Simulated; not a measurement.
## λ, α²F and ρ(T) of TePt (R-3m)

How good a conductor is TePt (R-3m) when only phonons scatter, and how much computing does the answer need?

Program: an electronic-structure code. Level of theory: DFT PBEsol, scalar-relativistic, plane waves, PAW. Results are calculated unless marked as measured.

**What experiment says.**

For PtTe (flux-grown crystals), “Electronic and topological properties of the van der Waals layered superconductor PtTe” (2022, arxiv:2203.06655) gives, by low-temperature heat capacity: Sommerfeld coefficient γ (electronic heat capacity coefficient per formula unit, fit 0.63 to …) 3 mJ/(mol K²).

### 1. The starting structure

Symmetry: R-3m, No. 166, trigonal system. Conventional cell: a = 3.963 Å, b = 3.963 Å, c = 19.983 Å, α = 90.00°, β = 90.00°, γ = 120.00°. Nearest to Te lie 3 Pt at 2.59 Å. Pt has 3 Te at 2.59 Å and 3 Pt at 2.72 Å nearest. Farther neighbours and most contacts between anions are not listed.

Coordinates:

```cif
data_structure
_symmetry_space_group_name_H-M 'R-3m:H'
_symmetry_Int_Tables_number 166
_cell_length_a 3.9631
_cell_length_b 3.9631
_cell_length_c 19.9831
_cell_angle_alpha 90.000
_cell_angle_beta 90.000
_cell_angle_gamma 120.000
_cell_volume 271.81
loop_
_atom_site_label
_atom_site_type_symbol
_atom_site_symmetry_multiplicity
_atom_site_Wyckoff_symbol
_atom_site_fract_x
_atom_site_fract_y
_atom_site_fract_z
_atom_site_occupancy
Te1 Te 6 c 0.66667 0.33333 0.93133 1
Pt1 Pt 6 c 0.00000 0.00000 0.87033 1
```

### 2. Relaxation

The structure is brought to rest under this functional.

Input file input.yaml:

```yaml
crystal:
  lattice:
    - [1.9815661262, 1.1440577364, 6.6610334788]
    - [-1.9815661262, 1.1440577364, 6.6610334788]
    - [0.0, -2.2881154728, 6.6610334788]
  atoms:
    - { symbol: Te, position: [0.598, 0.598, 0.598] }
    - { symbol: Te, position: [0.402, 0.402, 0.402] }
    - { symbol: Pt, position: [0.8703333333, 0.8703333333, 0.8703333333] }
    - { symbol: Pt, position: [0.1296666667, 0.1296666667, 0.1296666667] }
kpoints:
  mp_grid: { grid: [9, 9, 9] }
hamiltonian:
  xc: pbesol
scf:
  occupations: { method: gaussian, width: 0.1 }
output:
  forces: true
  stress: true
  eigenvalues: true
relax:
  adjacent_minimum: "off"
  f_tol: 0.005
  max_steps: 80
  cell: { stress_tol: 0.05 }
```

Launch:

```bash
> dft run input.yaml --threads 8 --pin off --max-ram 16384MiB --backend cpu --events-out ev --progress --plain --runs-dir out
```

Numbers of over 12 decimals in the logs are rounded to 6 here.

The log of the run:

```text
basis.fft_grid_basis auto: the FFT boxes are laid along the combinations [[1, 0, -1], [0, 1, -1], [0, 0, 1]] of the cell's own vectors, 3.963, 3.963 and 7.043 Å long. The dense box has 27×27×48 points. Along the cell's own vectors, as sized, it would have 48×48×48, 3.16 times as many. Of the 12 symmetry operations that the crystal satisfies within crystal.symmetry.tolerance (time reversal apart; of a slab, those that [...]
Engine: dft, aarch64-unknown-linux-gnu
Pseudopotentials: kind: paw
Pseudopotential: Te, paw, valence charge 16, recommended cutoff 420 eV (normal), Te.paw
Pseudopotential: Pt, paw, valence charge 18, recommended cutoff 420 eV (normal), Pt.paw
Functional definition: PBEsol
  exchange = pbesol_x
  correlation = pbesol_c
Crystal: 4 atoms, lattice volume = 90.604 Å³
Basis set: ecut = 420 eV, 1775 PW (Γ), FFT grids on a1−a3, a2−a3, a3, exchange–correlation on 54×54×96 points (8 copies of the dense FFT grid, shifted against one another)
Bands: 41, of which v1, the nominal top of the filled ones, is band 34 counted from 1 (33 counted from 0)
Symmetry: 12 space group operations
Space group: R-3m (ITA 166), of the structure as read, at distance tolerance 4.5e-5 Å
k-points: 85 of 729
Non-local potential: Te, projectors of the file, l = 0: 2, l = 1: 2, l = 2: 2, l = 3: 2
Non-local potential: Pt, projectors of the file, l = 0: 3, l = 1: 2, l = 2: 2, l = 3: 1
PAW form: soft (Blöchl's): semilocal exchange-correlation on the pseudo side does not see the compensation charge
PAW frozen core: Te, regenerated for the run's functional, and the local potential with it (the file was generated under x = pbe(κ = 0.804, μ = 0.219515), c = pbe(β = 0.066725))
PAW frozen core: Pt, regenerated for the run's functional, and the local potential with it (the file was generated under x = pbe(κ = 0.804, μ = 0.219515), c = pbe(β = 0.066725))
PAW one-centre angular grid: Te, 590 points (default); XC on 64 Gauss nodes
PAW one-centre angular grid: Pt, 590 points (default); XC on 64 Gauss nodes
Initial density: superposition of atomic densities (neutral atoms: chi_scale 0, normalization atom), corrected by the library's trained network
Initial wavefunctions: pseudopotential atomic-orbital guess
Functional: x = pbesol(κ = 0.804, μ = 0.123457), c = pbesol(β = 0.046)
SCF iter   1: F=—  HF=-38572.023096 eV  |F-HF|=—  |Δ(HF+E_count)|=         —  Δρ=5.02e-3  dr2=2.18e-2  ethr=1.77e-3  ⟨swp⟩=6.4  Hψ=13864  notcnv=0  defer=10
preconditioner: auto → LDOS  [metal: Δε(μ)=0.019 eV  Ē_g=8.763 eV  σ=0.100 eV  W_gap=0.10  n_scr=28 (ndim 8)  ℏωp=22.1 eV  f_vac=0.021  D(μ)=1.65/eV (n_scr^D=2)  β→1.0]
SCF iter   2: F=—  HF=-38572.023246 eV  |F-HF|=—  |Δ(HF+E_count)|=   1.50e-4  Δρ=3.50e-3  dr2=1.55e-2  ethr=3.20e-5  ⟨swp⟩=2.0  Hψ=6769  notcnv=0  defer=189
SCF iter   3: F=—  HF=-38572.018367 eV  |F-HF|=—  |Δ(HF+E_count)|=   4.88e-3  Δρ=8.32e-4  dr2=9.05e-4  ethr=2.28e-5  ⟨swp⟩=2.0  Hψ=5617  notcnv=0  defer=189
SCF iter   4: F=—  HF=-38572.018139 eV  |F-HF|=—  |Δ(HF+E_count)|=   2.28e-4  Δρ=1.60e-4  dr2=2.91e-5  ethr=1.33e-6  ⟨swp⟩=2.0  Hψ=5143  notcnv=0  defer=189
SCF iter   5: F=—  HF=-38572.018142 eV  |F-HF|=—  |Δ(HF+E_count)|=   3.45e-6  Δρ=4.75e-5  dr2=2.33e-6  ethr=4.28e-8  ⟨swp⟩=2.0  Hψ=5484  notcnv=0  defer=189
SCF iter   6: F=-38572.018142 eV  HF=-38572.018142 eV  |F-HF|=1.63e-8  |Δ(HF+E_count)|=   3.78e-7  Δρ=1.26e-5  dr2=6.58e-8  ethr=1.47e-10  ⟨swp⟩=8.7  Hψ=18199  notcnv=0
SCF 1 converged in 6 iterations: F = -38572.018142 eV  dr2 = 6.58e-8
  greatest PAW one-centre occupation: 1.000 electrons in one spin orbital (limit 2), on the Pt atom at site 3 (counted from 0), in its partial waves of l = 0
relax step   1: F+E_penalty+E_count = -38572.01814206 eV  Δ(F+E_penalty+E_count) = +0.000e0 eV  max|allowed force component| = 1.632e-1 eV/Å  Δτ_max = 0.0000 Å  P = -0.347 GPa  Ω = 90.604 Å³  (6 SCF iters, dr2 threshold 1.00e-7 eV, accepted)
Crystal: 4 atoms, lattice volume = 89.353 Å³
Basis set: ecut = 420 eV, 1763 PW (Γ), FFT grids on a1−a3, a2−a3, a3, exchange–correlation on 54×54×96 points (8 copies of the dense FFT grid, shifted against one another)
Initial density: handed on by an earlier stage of this run
Initial wavefunctions: those handed on with the density
iter 1 solved again at ethr=4.60e-6 eV; its pass at ethr=3.10e-3 eV (dr2=3.13e-3 eV) is discarded
SCF iter   1: F=—  HF=-38572.017663 eV  |F-HF|=—  |Δ(HF+E_count)|=         —  Δρ=2.89e-3  dr2=2.85e-3  ethr=4.60e-6  ⟨swp⟩=1.9  Hψ=16954  notcnv=0
preconditioner: auto → LDOS  [metal: Δε(μ)=0.013 eV  Ē_g=8.812 eV  σ=0.100 eV  W_gap=0.07  n_scr=28 (ndim 8)  ℏωp=22.2 eV  f_vac=0.013  D(μ)=1.80/eV (n_scr^D=10)  β→1.0]
SCF iter   2: F=—  HF=-38572.017461 eV  |F-HF|=—  |Δ(HF+E_count)|=   2.01e-4  Δρ=9.51e-4  dr2=1.39e-3  ethr=4.18e-6  ⟨swp⟩=2.1  Hψ=6178  notcnv=0
SCF iter   3: F=—  HF=-38572.017045 eV  |F-HF|=—  |Δ(HF+E_count)|=   4.17e-4  Δρ=2.71e-4  dr2=8.21e-5  ethr=2.04e-6  ⟨swp⟩=2.0  Hψ=5885  notcnv=0
SCF iter   4: F=—  HF=-38572.017020 eV  |F-HF|=—  |Δ(HF+E_count)|=   2.48e-5  Δρ=6.53e-5  dr2=3.32e-6  ethr=1.21e-7  ⟨swp⟩=2.0  Hψ=5795  notcnv=0
SCF iter   5: F=-38572.017019 eV  HF=-38572.017019 eV  |F-HF|=1.13e-9  |Δ(HF+E_count)|=   8.00e-7  Δρ=1.13e-5  dr2=4.79e-8  ethr=5.88e-10  ⟨swp⟩=7.0  Hψ=16135  notcnv=0
SCF 2 converged in 5 iterations: F = -38572.017019 eV  dr2 = 4.79e-8
relax step   2: F+E_penalty+E_count = -38572.01701929 eV  Δ(F+E_penalty+E_count) = +1.123e-3 eV  max|allowed force component| = 1.792e-1 eV/Å  Δτ_max = 0.0192 Å  P = +0.923 GPa  Ω = 89.353 Å³  energy of the carried Pulay correction = +3.464e-4 eV  (5 SCF iters, dr2 threshold 4.00e-7 eV, rejected (line search))
Crystal: 4 atoms, lattice volume = 90.341 Å³
iter 1 solved again at ethr=1.84e-6 eV; its pass at ethr=3.10e-3 eV (dr2=1.25e-3 eV) is discarded
SCF iter   1: F=—  HF=-38572.019943 eV  |F-HF|=—  |Δ(HF+E_count)|=         —  Δρ=1.42e-3  dr2=1.35e-3  ethr=1.84e-6  ⟨swp⟩=1.2  Hψ=15498  notcnv=0
preconditioner: auto → LDOS  [metal: Δε(μ)=0.025 eV  Ē_g=8.745 eV  σ=0.100 eV  W_gap=0.14  n_scr=28 (ndim 8)  ℏωp=22.1 eV  f_vac=0.015  D(μ)=1.79/eV (n_scr^D=10)  β→1.0]
SCF iter   2: F=—  HF=-38572.019847 eV  |F-HF|=—  |Δ(HF+E_count)|=   9.69e-5  Δρ=5.59e-4  dr2=5.18e-4  ethr=1.84e-6  ⟨swp⟩=2.0  Hψ=5850  notcnv=0
SCF iter   3: F=—  HF=-38572.019717 eV  |F-HF|=—  |Δ(HF+E_count)|=   1.30e-4  Δρ=1.31e-4  dr2=1.97e-5  ethr=7.62e-7  ⟨swp⟩=2.0  Hψ=5836  notcnv=0
SCF iter   4: F=—  HF=-38572.019708 eV  |F-HF|=—  |Δ(HF+E_count)|=   8.83e-6  Δρ=3.44e-5  dr2=1.06e-6  ethr=2.89e-8  ⟨swp⟩=2.0  Hψ=5869  notcnv=0
SCF iter   5: F=—  HF=-38572.019707 eV  |F-HF|=—  |Δ(HF+E_count)|=   1.48e-6  Δρ=7.05e-6  dr2=3.38e-8  ethr=1.56e-9  ⟨swp⟩=2.0  Hψ=4712  notcnv=0
SCF iter   6: F=—  HF=-38572.019707 eV  |F-HF|=—  |Δ(HF+E_count)|=   2.66e-9  Δρ=1.85e-6  dr2=2.76e-9  ethr=4.97e-11  ⟨swp⟩=2.0  Hψ=5685  notcnv=0
SCF iter   7: F=—  HF=-38572.019707 eV  |F-HF|=—  |Δ(HF+E_count)|=  5.24e-10  Δρ=5.23e-7  dr2=1.72e-10  ethr=4.06e-12  ⟨swp⟩=2.0  Hψ=5666  notcnv=0
SCF iter   8: F=-38572.019707 eV  HF=-38572.019707 eV  |F-HF|=7.28e-12  |Δ(HF+E_count)|=  5.82e-11  Δρ=1.25e-7  dr2=9.44e-12  ethr=1.00e-12  ⟨swp⟩=5.9  Hψ=13710  notcnv=0
SCF 3 converged in 8 iterations: F = -38572.019707 eV  dr2 = 9.44e-12
relax step   3: F+E_penalty+E_count = -38572.01970655 eV  Δ(F+E_penalty+E_count) = -1.564e-3 eV  max|allowed force component| = 8.128e-2 eV/Å  Δτ_max = 0.0112 Å  P = -0.559 GPa  Ω = 90.341 Å³  energy of the carried Pulay correction = +7.253e-5 eV  (8 SCF iters, accepted)
[...]
relax step   4: F+E_penalty+E_count = -38572.02060110 eV  Δ(F+E_penalty+E_count) = -8.946e-4 eV  max|allowed force component| = 1.414e-2 eV/Å  Δτ_max = 0.0065 Å  P = +0.052 GPa  Ω = 90.102 Å³  energy of the carried Pulay correction = +1.384e-4 eV  (4 SCF iters, dr2 threshold 4.00e-7 eV, accepted)
[...]
relax step   5: F+E_penalty+E_count = -38572.02067080 eV  Δ(F+E_penalty+E_count) = -6.970e-5 eV  max|allowed force component| = 4.244e-3 eV/Å  Δτ_max = 0.0038 Å  P = +0.011 GPa  Ω = 90.010 Å³  energy of the carried Pulay correction = +1.640e-4 eV  (5 SCF iters, dr2 threshold 1.25e-8 eV, accepted)
Initial wavefunctions: pseudopotential atomic-orbital guess (no wavefunctions were taken with the density)
iter 1 solved again at ethr=1.70e-7 eV; its pass at ethr=3.10e-3 eV (dr2=1.15e-4 eV) is discarded
SCF iter   1: F=—  HF=-38572.020499 eV  |F-HF|=—  |Δ(HF+E_count)|=         —  Δρ=1.26e-5  dr2=2.29e-8  ethr=1.70e-7  ⟨swp⟩=4.0  Hψ=22562  notcnv=0
eigensolver tolerance schedule: the retry pair's looser diagonalisation over-reported the residual by 5031.93 of it (diagonalisation noise at 0.38 of the residual, at the tolerance the schedule requests for it); recorded, not acted on — ethr = c·dr2/N_el stays at c = 1.0e-1
preconditioner: auto → LDOS  [metal: Δε(μ)=0.023 eV  Ē_g=8.775 eV  σ=0.100 eV  W_gap=0.13  n_scr=28 (ndim 8)  ℏωp=22.1 eV  f_vac=0.014  D(μ)=1.75/eV (n_scr^D=8)  β→1.0]
SCF iter   2: F=—  HF=-38572.020504 eV  |F-HF|=—  |Δ(HF+E_count)|=   5.45e-6  Δρ=2.49e-6  dr2=4.11e-9  ethr=3.37e-11  ⟨swp⟩=3.5  Hψ=8330  notcnv=0
SCF iter   3: F=—  HF=-38572.020504 eV  |F-HF|=—  |Δ(HF+E_count)|=   2.46e-9  Δρ=6.80e-7  dr2=5.32e-10  ethr=6.04e-12  ⟨swp⟩=2.0  Hψ=5681  notcnv=0
SCF iter   4: F=-38572.020504 eV  HF=-38572.020504 eV  |F-HF|=3.64e-11  |Δ(HF+E_count)|=  1.82e-10  Δρ=1.77e-7  dr2=3.92e-11  ethr=1.00e-12  ⟨swp⟩=4.7  Hψ=16829  notcnv=0
SCF 6 converged in 4 iterations: F = -38572.020504 eV  dr2 = 3.92e-11
relax step   6: F+E_penalty+E_count = -38572.02050440 eV  Δ(F+E_penalty+E_count) = +1.664e-4 eV  max|allowed force component| = 4.219e-3 eV/Å  Δτ_max = 0.0000 Å  P = +0.012 GPa  Ω = 90.010 Å³  stress off target by 2.33e-2 GPa  SCF on the basis re-selected at this cell (its energy is not comparable with the rows above)  (4 SCF iters)
basis re-selected at this cell: Δ(F+E_penalty+E_count) = +1.664e-4 eV, ΔP = +0.001 GPa vs the last step (what re-selecting the basis moved, of the pressure what is left beyond the Pulay correction that the steps carried, after the strain that the cell walked since its last selection, with what the two solves' SCF thresholds leave and, on support functions, any second-order correction that the steps lacked; it is no m [...]
SCF converged after 4 iterations
Free energy (F): -38572.020504 eV
Harris-Foulkes:  -38572.020504 eV  (|F-HF|=3.64e-11)
Internal energy: -38572.011735 eV  (E = F + TS)
E sigma→0 (E₀):  -38572.016120 eV
Entropy (-TS):   -0.008769 eV (-2.192 meV/atom)
Fermi energy:    14.521276 eV
--- Per-component energies (eV) ---
  E_band       = -926.002856
  E_kinetic    = 1642.131155
  E_local      = -6940.551708  (includes V_loc(G=0)·N_el)
  E_nonlocal   = -210.134258
  E_hartree    = 3371.860179
  E_xc         = -769.284764
  E_vxc        = -815.681311  (∫ρ·V_xc dr)
  E_paw        = -27803.738966  (= ΣΔE_a)
  E_vpaw       = -1345.486820  (= ΣTr[D̂ρ^β])
  E_aug_tail   = -0.000053  (compensation charges beyond the density's cutoff)
  E_ewald      = -7863.616913
  E_core_change = 1.323593  (= ΣΔE_core)
  E_smearing   = -0.008769  (= −TS)
  E_closure    = 0.000000  (closes the sum)
  Σ components = -38572.020504   (vs F -38572.020504, Δ=0.00e0)
--- Forces (eV/Å), atoms counted from 1 ---
  atom   1  Te     0.00000000     0.00000000    -0.00172594
  atom   2  Te    -0.00000000    -0.00000000     0.00172594
  atom   3  Pt     0.00000000     0.00000000    -0.00421851
  atom   4  Pt     0.00000000    -0.00000000     0.00421851
  max |Σ_I F_I| component: 8.67e-19 eV/Å
--- Stress (GPa, compression-positive) ---
        0.006583      -0.000000       0.000000
       -0.000000       0.006583      -0.000000
        0.000000      -0.000000       0.023289
  P = ⅓ Tr σ = 0.0122 GPa (0.122 kbar)
--- Band table (eV; the first three rows and the last of 85) ---
  k-point 0: bands = [... 30 lower, 12.8237, 15.1936, 15.1936, 15.4353, 15.7969, 17.4238, 17.4238, 19.1499, ... 3 higher]
  k-point 1: bands = [... 30 lower, 12.8864, 14.0894, 15.1282, 15.7249, 16.4109, 16.6950, 17.0819, 19.6832, ... 3 higher]
  k-point 2: bands = [... 30 lower, 12.7827, 13.0690, 14.4133, 14.9485, 15.9042, 16.3846, 17.6942, 19.2068, ... 3 higher]
  k-point 84: bands = [... 30 lower, 13.0072, 13.0793, 14.7026, 15.1818, 16.0876, 16.9748, 18.0951, 19.8023, ... 3 higher]
--- Relaxed structure (5 steps of the walk, 4 accepted, 1 SCFs on fresh bases) ---
  F+E_penalty+E_count = -38572.02050440 eV   max|allowed force component| = 4.219e-3 eV/Å   (the final SCF, on the basis selected at the relaxed cell)
  cell:  # Å, volume = 90.0097 Å³
    - [1.980657, 1.143533, 6.623387]
    - [-1.980657, 1.143533, 6.623387]
    - [0, -2.287065, 6.623387]
  atoms:
    - { symbol: Te, position: [0.598428, 0.598428, 0.598428] }
    - { symbol: Te, position: [0.401572, 0.401572, 0.401572] }
    - { symbol: Pt, position: [0.869939, 0.869939, 0.869939] }
    - { symbol: Pt, position: [0.130061, 0.130061, 0.130061] }
```

Wall time 11 s (8 threads of Arm Neoverse V2, shared host); peak memory 0.66 GiB; 83 s of CPU time.

Relaxation path:

```
step  energy less that of the first step (eV)  largest force component (eV/Å)  pressure (GPa)  volume (Å³)
   1                                   0.0000                          0.1632           -0.35        90.60
   2                                   0.0011                          0.1792            0.92        89.35
   3                                  -0.0016                          0.0813           -0.56        90.34
   4                                  -0.0025                          0.0141            0.05        90.10
   5                                  -0.0025                          0.0042            0.01        90.01
  6*                                  -0.0024                          0.0042            0.01        90.01
```

Relaxation steps marked * repeat the geometry before them on a plane-wave basis chosen anew for their cell, so energy and pressure can jump there. Relaxation step 2 was tried and not accepted.

Forces are held to the 12 operations that the run works with; a distortion that breaks them can't arise in this run.

```
conventional cell, symmetrised  before   after  change
                         a (Å)   3.963   3.961  -0.0 %
                         b (Å)   3.963   3.961  -0.0 %
                         c (Å)  19.983  19.870  -0.6 %
              volume (Å³/atom)   22.65   22.50  -0.7 %
```

Final coordinates:

```xyz
4
Lattice="1.9807 1.1435 6.6234 -1.9807 1.1435 6.6234 0.0000 -2.2871 6.6234" Properties=species:S:1:pos:R:3 pbc="T T T"
Te    0.0000    0.0000   11.8909
Te    0.0000    0.0000    7.9793
Pt    0.0000    0.0000   17.2858
Pt    0.0000    0.0000    2.5843
```

This step gave:

```yaml
pressure: 0.01215 GPa
volume_per_atom: 22.50 Å³
metallic_on_mesh: yes
gap_on_the_k_mesh: 0 eV
```

The largest force is now 0.0042 eV/Å and the largest stress component 0.023 GPa.

### 3. Relaxing tightly for phonons

Residual forces and stress shift phonon frequencies, so the cell is relaxed again, with tight thresholds and the mesh and smearing of this input.

Input file input.yaml:

```yaml
crystal:
  lattice:
    - [1.9806566643, 1.1435326583, 6.6233866493]
    - [-1.9806566643, 1.1435326583, 6.6233866493]
    - [0.0, -2.2870653166, 6.6233866493]
  atoms:
    - { symbol: Te, position: [0.598428031, 0.598428031, 0.598428031] }
    - { symbol: Te, position: [0.401571969, 0.401571969, 0.401571969] }
    - { symbol: Pt, position: [0.8699391236, 0.8699391236, 0.8699391236] }
    - { symbol: Pt, position: [0.1300608764, 0.1300608764, 0.1300608764] }
kpoints:
  mp_grid: { grid: [9, 9, 9] }
hamiltonian:
  xc: pbesol
scf:
  occupations: { method: methfessel_paxton, width: 0.2 }
output:
  forces: true
  stress: true
  eigenvalues: true
relax:
  adjacent_minimum: "off"
  f_tol: 0.001
  max_steps: 60
  cell: { stress_tol: 0.01 }
```

The log of the run:

```text
[the first part of the log is left out]
  E_aug_tail   = -0.000058  (compensation charges beyond the density's cutoff)
  E_ewald      = -7859.527933
  E_core_change = 1.323593  (= ΣΔE_core)
  E_smearing   = 0.001208  (= −TS)
  E_closure    = 0.000000  (closes the sum)
  Σ components = -38572.015670   (vs F -38572.015670, Δ=0.00e0)
--- Forces (eV/Å), atoms counted from 1 ---
  atom   1  Te    -0.00000000    -0.00000000     0.00003047
  atom   2  Te     0.00000000     0.00000000    -0.00003047
[...]
P = ⅓ Tr σ = -0.0002 GPa (-0.002 kbar)
--- Band table (eV; the first three rows and the last of 85) ---
[...]
--- Relaxed structure (5 steps of the walk, 4 accepted, 1 SCFs on fresh bases) ---
[...]
cell:  # Å, volume = 90.0496 Å³
    - [1.980433, 1.143404, 6.627818]
    - [-1.980433, 1.143404, 6.627818]
    - [0, -2.286807, 6.627818]
  atoms:
    - { symbol: Te, position: [0.598377, 0.598377, 0.598377] }
    - { symbol: Te, position: [0.401623, 0.401623, 0.401623] }
    - { symbol: Pt, position: [0.869917, 0.869917, 0.869917] }
    - { symbol: Pt, position: [0.130083, 0.130083, 0.130083] }
```

It took 12 s on 8 threads; peak memory 0.66 GiB.

Little changed from the start: no atom moved by 0.005 Å and no cell edge by 0.1 %.

This step gave:

| Property | Result |
| --- | --- |
| pressure | -1.69e-4 GPa |
| volume per atom | 22.51 Å³ |

The largest force is now 1.4e-4 eV/Å and the largest stress component 0.0029 GPa, small enough for phonons.

[end of part 1 of 4]

[Logs are printed without paths, hosts, clocks, repeated set-up lines and the standing remarks that a program may print on its own settings, such as how far it seeks lower states.]

[Hosts, paths, dates, database ids (printed as entryN), source tags and the programs' standing remarks are cut or masked in the printed files.]
